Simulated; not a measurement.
# H_i (antibonding, by As) in As2Ir (P2_1/c): charge-transition levels and formation energies

Charge states of H_i (antibonding, by As) in As2Ir (P2_1/c), set against the band edges. Model: a cell of 24 host atoms with 1 H put in.

Calculated with an electronic-structure code; place-levels on PBEsol runs: charge-transition levels and formation energies with image-charge correction and potential alignment at the atomic sites; PAW set soft_1.

Report form: the programs' logs are mostly left out.

### 1. Starting point

The cell holds 25 atoms: 16 As, 8 Ir and 1 H. Its edges and angles: a = 8.659 Å, b = 6.735 Å, c = 8.581 Å, α = 67.6°, β = 72.6°, γ = 66.4°. It derives from As2Ir (space group P2_1/c). Nearest the centre at fractional (0.329, 0.240, 0.380): H25 at 0.00 Å, As13 at 1.51 Å, As11 at 1.95 Å, Ir19 at 1.96 Å, As3 at 2.41 Å, As7 at 2.64 Å, Ir24 at 2.76 Å, Ir22 at 2.86 Å.

The host's dielectric constants go in as inputs: principal values (18.99, 19.56, 22.36) for the electrons alone, principal values (26.64, 26.93, 29.56) with the ions, computed on the host (DFPT, PBEsol).

The cell's shortest repeat is 6.7 Å.

### 2. Charge states

Levels follow from differences of total energies between charge states, each relaxed by itself.

Each atom starts 0.05 Å or so off its site in a random direction. Forces are taken at one point at (¼, ¼, ¼). The cell holds 1 electron more than the neutral one, with a uniform background that keeps it neutral on the whole.

The sampling was tested on the host first: at the k-points planned (1x1x1 shifted 0.25 0.25 0.25) its energy lies -0.007 eV an atom from the dense-mesh value, under the bound of 0.02 eV set for this test; that bounds the host's error, not the defect's.

One state's input; the others differ in charge, spin, start and seed, and in occupations where the table says so.

Contents of qm1.relax/input.yaml:

```yaml
crystal:
  lattice:
    - [-2.40789204, 6.07657156, 5.6798892]
    - [3.65017187, 0.0, 5.6602695]
    - [6.05806391, 6.07657156, -0.0196197]
  atoms:
    - { symbol: As, position: [0.29715873, 0.57876461, 0.57552255] }
    - { symbol: As, position: [0.79715873, 0.0787646, 0.07552255] }
    - { symbol: As, position: [0.07552255, 0.54855412, 0.29715873] }
    - { symbol: As, position: [0.57552255, 0.04855412, 0.79715873] }
    - { symbol: As, position: [0.20284127, 0.9212354, 0.92447745] }
    - { symbol: As, position: [0.70284127, 0.4212354, 0.42447745] }
    - { symbol: As, position: [0.42447745, 0.95144588, 0.20284127] }
    - { symbol: As, position: [0.92447745, 0.45144588, 0.70284127] }
    - { symbol: As, position: [0.10886935, 0.07694027, 0.26130427] }
    - { symbol: As, position: [0.60886935, 0.57694027, 0.76130427] }
    - { symbol: As, position: [0.26130427, 0.05288612, 0.60886935] }
    - { symbol: As, position: [0.76130427, 0.55288612, 0.10886935] }
    - { symbol: As, position: [0.39113065, 0.42305973, 0.23869573] }
    - { symbol: As, position: [0.89113065, 0.92305973, 0.73869573] }
    - { symbol: As, position: [0.23869573, 0.44711388, 0.89113065] }
    - { symbol: As, position: [0.73869573, 0.94711388, 0.39113065] }
    - { symbol: Ir, position: [0.01031504, 0.78287588, 0.48981314] }
    - { symbol: Ir, position: [0.51031504, 0.28287588, 0.98981314] }
    - { symbol: Ir, position: [0.48981314, 0.21699594, 0.51031504] }
    - { symbol: Ir, position: [0.98981314, 0.71699594, 0.01031504] }
    - { symbol: Ir, position: [0.48968496, 0.71712412, 0.01018686] }
    - { symbol: Ir, position: [0.98968496, 0.21712412, 0.51018686] }
    - { symbol: Ir, position: [0.01018686, 0.28300406, 0.98968496] }
    - { symbol: Ir, position: [0.51018686, 0.78300406, 0.48968496] }
  supercell: [1, 1, 1]
  defects:
    - { interstitial: { symbol: H, position: [0.32942, 0.240022, 0.380176] } }
total_charge: -1
basis:
  ecutwfc: 420
  xc_grid: 2
hamiltonian:
  xc: pbesol
  pseudopotentials: { kind: paw, paw: { folder: soft_1 }, xc_functional: pbe }
kpoints:
  mp_grid: { grid: [1, 1, 1], shift: [0.25, 0.25, 0.25] }
scf:
  occupations: { method: fixed }
  max_iter: 60
output:
  forces: true
  charged_corrections:
    epsilon: [[19.36, 0.0, -0.27], [0.0, 22.36, 0.0], [-0.27, 0.0, 19.19]]
    static_epsilon: [[26.76, 0.0, -0.14], [0.0, 29.56, 0.0], [-0.14, 0.0, 26.81]]
relax:
  f_tol: 0.02
  max_steps: 80
  random_displacement: { amplitude: 0.05, seed: 1621 }
checkpoint:
  write: "../qm1.relax.run"
  compress: false
  write_wavefunctions: true
  write_every: 100000
```

Run with:

```
dft run input.yaml --threads 8 --pin off --max-ram 15073MiB --backend cpu --events-out ev --progress --plain --runs-dir out
```

Defect states can disperse in a cell of this size, so the energy is taken again at a 2×2×2 shifted mesh, on the relaxed structure.

The run of this state that the levels use, under PBEsol:

Contents of qm1.point/input.yaml:

```yaml
crystal:
  checkpoint: "../qm1.relax.run"
  host: checkpoint
total_charge: -1
basis:
  ecutwfc: 420
  xc_grid: 2
hamiltonian:
  xc: pbesol
  pseudopotentials: { kind: paw, paw: { folder: soft_1 }, xc_functional: pbe }
kpoints:
  mp_grid: { grid: [2, 2, 2], shift: [0.5, 0.5, 0.5] }
scf:
  occupations: { method: fermi_dirac, width: 0.01 }
  max_iter: 60
output:
  forces: true
  eigenvalues: true
  charged_corrections:
    epsilon: [[19.36, 0.0, -0.27], [0.0, 22.36, 0.0], [-0.27, 0.0, 19.19]]
    static_epsilon: [[26.76, 0.0, -0.14], [0.0, 29.56, 0.0], [-0.14, 0.0, 26.81]]
    defect_position: [0.32942, 0.240022, 0.380176]
  eigenstates: { localisation: true }
  populations: true
  band_densities: [{ bands: [v1, v1] }, { bands: [c1, c1] }]
  write_density: true
  write_potential: true
  volumetric_format: npy
  elf: true
checkpoint:
  read: "../qm1.relax.run"
  write: "../qm1.point.run"
  compress: false
  write_wavefunctions: false
  write_every: 100000
```

Relaxations under PBEsol at one point at (¼, ¼, ¼); times on 8 threads of Arm Neoverse V2, shared host:

```tsv
charge	moment (μB)	occupations	outcome	steps	largest displacement against the far atoms (Å)	time
−1	0	fixed	converged	19	1.23	46 s
0	1	fixed	converged	13	1.08	53 s
+1	0	fixed	converged	15	1.20	34 s
−1	2	fixed	converged	18	1.29	79 s
```

Single points under PBEsol at a 2×2×2 shifted mesh; times on 8 threads of Arm Neoverse V2, shared host:

```tsv
charge	moment (μB)	occupations	outcome	time
−1	0	fermi-dirac	converged	14 s
0	1	fermi-dirac	converged	32 s
+1	0	fermi-dirac	converged	14 s
−1	2	fermi-dirac	converged	31 s
```

Distances (Å) from H25 to the nearest atoms after relaxation with PBEsol:

```tsv
charge	moment (μB)	1.	2.	3.	4.	5.	6.
−1	0	Ir 1.64	As 1.86	As 2.13	Ir 2.38	As 2.45	As 2.51
−1	2	Ir 1.77	Ir 1.81	As 2.15	As 2.18	As 2.30	As 2.32
0	1	Ir 1.66	As 1.87	Ir 2.18	As 2.31	As 2.37	As 2.38
+1	0	Ir 1.73	Ir 1.87	As 2.07	As 2.26	As 2.29	As 2.31
```

### 3. place-levels, PBEsol, a 2×2×2 shifted mesh

A charged cell interacts with its images and the background, and its potential has another zero than the host's. place-levels removes the first by a point-charge model, screened by the static dielectric constant since the ions have relaxed around the charge, and the second by comparing potentials at atoms far from the defect.

The host is a run of the defect-free crystal in the same cutoffs, grids and k-points, so that basis and sampling errors cancel in part in the differences. Its band edges come from a run of the primitive cell that searches the zone for them. Chemical potentials are energies per atom of H (H2 molecule), run with the same functional and cutoff.

Contents of levels.point.yaml:

```yaml
host:
  run: host.point.run
  levels_from: { run: edges.point.run }
states: [qm1.point.run, q0_M1.point.run, qp1.point.run, qm1_M2.point.run]
geometry_from:
  qm1.point.run: qm1.relax.run
  q0_M1.point.run: q0_M1.relax.run
  qp1.point.run: qp1.relax.run
  qm1_M2.point.run: qm1_M2.relax.run
  host.point.run: host.relax.run
chemical_potentials:
  H:
    energy: -15.609228
    dataset: "<sha256 of the dataset>"
epsilon:
  - [19.36, 0.0, -0.27]
  - [0.0, 22.36, 0.0]
  - [-0.27, 0.0, 19.19]
static_epsilon:
  - [26.76, 0.0, -0.14]
  - [0.0, 29.56, 0.0]
  - [-0.14, 0.0, 26.81]
vertical:
  - { from: qm1.point.run, to: qm1.point_neutral.run }
  - { from: qp1.point.run, to: qp1.point_neutral.run }
  - { from: qm1_M2.point.run, to: qm1_M2.point_neutral.run }
```

Run with:

```
dft place-levels levels.point.yaml -- --threads 8 --pin off --max-ram 15073MiB
```

It took 0.34 s on 8 threads of Arm Neoverse V2, shared host.

Under PBEsol the gap is 0.76 eV, (+1/0) 0.78 (outside the gap), (0/−1) 0.73 eV; the steps are inverted, so the lowest state changes at (+1/−1) 0.76 eV.

Levels between the charges placed, in eV above the valence top:

```tsv
	gap (eV)	(+1/0)	(0/−1)
PBEsol	0.76	0.78	0.73
```

Corrections by state:

```tsv
charge	moment (μB)	image terms and alignment (eV)	band filling (eV)	ε used	over the lowest of its charge, as the program ranks them, band filling apart (eV)
+1	0.0	0.139	-	principal values (26.64, 26.93, 29.56)	0.000
0	1.0	0.000	-	-	0.000
−1	0.0	-0.041	-	principal values (26.64, 26.93, 29.56)	0.000
−1	2.0	-0.076	-	principal values (26.64, 26.93, 29.56)	0.289
```

The charged structures listed were also run neutral, and place-levels reads from each pair, by the potential or the spins, how wide the charge is by which they differ; that can be the carrier of either run.

```tsv
charge	rms radius (Å)	spread where it is widest against the cell (Å)	wide from (Å)	reading
+1	4.8	2.81	1.02	wide
−1	4.0	2.50	1.02	wide
```

The neutral runs of these pairs need not share the spin of the lowest neutral state, and very wide values only mean spread over the cell.

From the program's caveats on the states, each cut to its opening words:

- charge +1: it parts from the run at its places by a charge that spreads by about 2.8 Å along one vector (1 Å or more is wide), by its potential at epsilon [[19.36, 0, [...]
- charge +1: its displacements don't fall off away from the defect: farther atoms stand 0.017 Å off the host's places
- charge 0 (1 μB): its moments are held at its close (magnetization.spin_locking), by a field of 0.024 eV a Bohr magneton, and its energy and levels are of the state that this [...]
- charge −1: it parts from the run at its places by a charge that spreads by about 2.5 Å along one vector (1 Å or more is wide), by its potential at epsilon [[19.36, 0, [...]
- charge −1: the host's ions (past the first shell or, of a walk that freed a part, those that it held) aren't shown at rest: they stand up to 0.177 Å off their sites, 0.74 [...]
- charge −1 (2 μB): how wide its charge is, is not read beside other atoms or cores, and a band state would take no correction
- charge −1 (2 μB): the host's ions (past the first shell or, of a walk that freed a part, those that it held) aren't shown at rest: they stand up to 0.072 Å off their sites, 0.82 [...]
- charge −1 (2 μB): its displacements don't fall off away from the defect: farther atoms stand 0.021 Å off the host's places
- charge −1 (2 μB): its moments are held at its close (magnetization.spin_locking), by a field of 0.160 eV a Bohr magneton, and its energy and levels are of the state that this [...]

The host's formation energy from the elements is -0.483 eV per atom; it sets how far the chemical potentials can move.

Limit set by the element alone; other compounds of these elements are not counted. Chemical potentials from the elements' reference states: As 0.00 eV, Ir -1.45 eV, H 0.00 eV. Formation energy by charge state (As-rich; gap 0.76 eV):

```tsv
charge	at valence top (eV)	at conduction bottom (eV)	correction included (eV)
+1	0.77	1.53	0.14
0	1.55	1.55	0.00
−1	2.28	1.52	-0.04
```

| Fermi level (eV) | lowest formation energy (eV) |
| --- | --- |
| 0.00 | 0.77 |
| 0.07 | 0.84 |
| 0.14 | 0.91 |
| 0.21 | 0.98 |
| 0.28 | 1.04 |
| 0.35 | 1.11 |
| 0.42 | 1.18 |
| 0.49 | 1.25 |
| 0.56 | 1.32 |
| 0.62 | 1.39 |
| 0.69 | 1.46 |
| 0.76 | 1.52 |

Limit set by the element alone; other compounds of these elements are not counted. Chemical potentials from the elements' reference states: Ir 0.00 eV, As -0.72 eV, H 0.00 eV. Formation energies (Ir-rich), with the Fermi level at the valence top and at the conduction bottom (gap 0.76 eV):

```tsv
charge	at valence top (eV)	at conduction bottom (eV)	correction included (eV)
+1	0.77	1.53	0.14
0	1.55	1.55	0.00
−1	2.28	1.52	-0.04
```

Fermi level (eV), lowest formation energy (eV) and a bar from the least value:
```
     0.00       0.77 
     0.07       0.84 ###
     0.14       0.91 ######
     0.21       0.98 ########
     0.28       1.04 ###########
     0.35       1.11 ##############
     0.42       1.18 #################
     0.49       1.25 ###################
     0.56       1.32 ######################
     0.62       1.39 #########################
     0.69       1.46 ############################
     0.76       1.52 ##############################
```

### 4. Effect of the sampling

The relaxations' own energies give the levels at their sampling, for comparison.

Contents of levels.relax_mesh.yaml:

```yaml
host:
  run: host.relax.run
  levels_from: { run: edges.relax.run }
states: [qm1.relax.run, q0_M1.relax.run, qp1.relax.run, qm1_M2.relax.run]
chemical_potentials:
  H:
    energy: -15.609228
    dataset: "<sha256 of the dataset>"
```

Run with:

```
dft place-levels levels.relax_mesh.yaml -- --threads 8 --pin off --max-ram 15073MiB
```

It took 0.12 s on 8 threads.

Levels between neighbouring charges, in eV above the valence top:

```tsv
	gap (eV)	(+1/0)	(0/−1)
one point at (¼, ¼, ¼)	0.76	0.64	0.57
a 2×2×2 shifted mesh	0.76	0.78	0.73
```

Going from one point at (¼, ¼, ¼) to a 2×2×2 shifted mesh moves the levels that carry no band-filling term by up to 0.16 eV and formation energies against the elements by up to 0.34 eV.

### 5. Placing the levels, PBEsol, cutoff 250

The energy is taken again at a 2×2×2 shifted mesh, on the same structure.

Contents of qm1.s0/input.yaml:

```yaml
crystal:
  checkpoint: "../qm1.relax.run"
  host: checkpoint
total_charge: -1
basis:
  ecutwfc: 250
  xc_grid: 2
hamiltonian:
  xc: pbesol
  pseudopotentials: { kind: paw, paw: { folder: soft_1 }, xc_functional: pbe }
kpoints:
  mp_grid: { grid: [2, 2, 2], shift: [0.5, 0.5, 0.5] }
scf:
  occupations: { method: fermi_dirac, width: 0.01 }
  max_iter: 60
output:
  forces: true
  eigenvalues: true
  charged_corrections:
    epsilon: [[19.36, 0.0, -0.27], [0.0, 22.36, 0.0], [-0.27, 0.0, 19.19]]
    static_epsilon: [[26.76, 0.0, -0.14], [0.0, 29.56, 0.0], [-0.14, 0.0, 26.81]]
    defect_position: [0.32942, 0.240022, 0.380176]
checkpoint:
  write: "../qm1.s0.run"
  compress: false
  write_wavefunctions: false
  write_every: 100000
```

The job ended after 6.3 s (8 threads; peak memory 1.1 GiB; 46 s of CPU time).

Contents of levels.s0.yaml:

```yaml
host:
  run: host.s0.run
  levels_from: { run: edges.s0.run }
states: [qm1.s0.run, q0_M1.s0.run, qp1.s0.run, qm1_M2.s0.run]
geometry_from:
  qm1.s0.run: qm1.relax.run
  q0_M1.s0.run: q0_M1.relax.run
  qp1.s0.run: qp1.relax.run
  qm1_M2.s0.run: qm1_M2.relax.run
  host.s0.run: host.relax.run
```

Run with:

```
dft place-levels levels.s0.yaml -- --threads 8 --pin off --max-ram 15073MiB
```

Wall time 0.2 s (8 threads).

Under PBEsol the gap is 0.72 eV, (+1/0) 0.76 (outside the gap), (0/−1) 0.70 eV.

### 6. Placing the levels, PBEsol, cutoff 350

qm1.s1/input.yaml, as its differences from qm1.s0/input.yaml of step 5:

```diff
@@ -5,3 +5,3 @@
 basis:
-  ecutwfc: 250
+  ecutwfc: 350
   xc_grid: 2
@@ -23,3 +23,3 @@
 checkpoint:
-  write: "../qm1.s0.run"
+  write: "../qm1.s1.run"
   compress: false
```

Wall time 9.6 s (8 threads); peak memory 1.6 GiB; 72 s of CPU time.

Contents of levels.s1.yaml:

```yaml
host:
  run: host.s1.run
  levels_from: { run: edges.s1.run }
states: [qm1.s1.run, q0_M1.s1.run, qp1.s1.run, qm1_M2.s1.run]
geometry_from:
  qm1.s1.run: qm1.relax.run
  q0_M1.s1.run: q0_M1.relax.run
  qp1.s1.run: qp1.relax.run
  qm1_M2.s1.run: qm1_M2.relax.run
  host.s1.run: host.relax.run
```

Run with:

```
dft place-levels levels.s1.yaml -- --threads 8 --pin off --max-ram 15073MiB
```

It took 0.2 s on 8 threads.

Under PBEsol the gap is 0.76 eV, (+1/0) 0.78 (outside the gap), (0/−1) 0.73 eV; the steps are inverted, so the lowest state changes at (+1/−1) 0.75 eV; the stage before (PBEsol) gave a gap of 0.72 eV and levels within 0.02 eV of these.

### 7. place-levels, PBEsol, cutoff 460

qm1.s2/input.yaml, as its differences from qm1.s1/input.yaml of step 6:

```diff
@@ -5,3 +5,3 @@
 basis:
-  ecutwfc: 350
+  ecutwfc: 460
   xc_grid: 2
@@ -23,3 +23,3 @@
 checkpoint:
-  write: "../qm1.s1.run"
+  write: "../qm1.s2.run"
   compress: false
```

Elapsed: 14 s, on 8 threads; peak memory 2.2 GiB.

Contents of levels.s2.yaml:

```yaml
host:
  run: host.s2.run
  levels_from: { run: edges.s2.run }
states: [qm1.s2.run, q0_M1.s2.run, qp1.s2.run, qm1_M2.s2.run]
geometry_from:
  qm1.s2.run: qm1.relax.run
  q0_M1.s2.run: q0_M1.relax.run
  qp1.s2.run: qp1.relax.run
  qm1_M2.s2.run: qm1_M2.relax.run
  host.s2.run: host.relax.run
```

Run with:

```
dft place-levels levels.s2.yaml -- --threads 8 --pin off --max-ram 15073MiB
```

Elapsed: 0.2 s, on 8 threads.

Under PBEsol the gap is 0.76 eV, (+1/0) 0.78 (outside the gap), (0/−1) 0.73 eV; the steps are inverted, so the lowest state changes at (+1/−1) 0.76 eV; the stage before (PBEsol) gave a gap of 0.76 eV and levels within 0.00 eV of these.

(Part 1 of 2 ends here.)

[Logs are printed without paths, hosts, clocks, repeated set-up lines and the standing remarks that a program may print on its own settings, such as how far it seeks lower states.]

[Hosts, paths, dates, database ids (printed as entryN), source tags and the programs' standing remarks are cut or masked in the printed files.]

[Where a table of states has a column of steps, it counts the stored structures, which are thinned; the runs took as many ionic steps or more.]

[A defect's name tells the site on which it was built; relaxed atoms can leave that site.]

[For some hosts the program warned that the k-mesh of the response run may be too coarse for force constants and the static dielectric constant; such warnings are not shown here.]
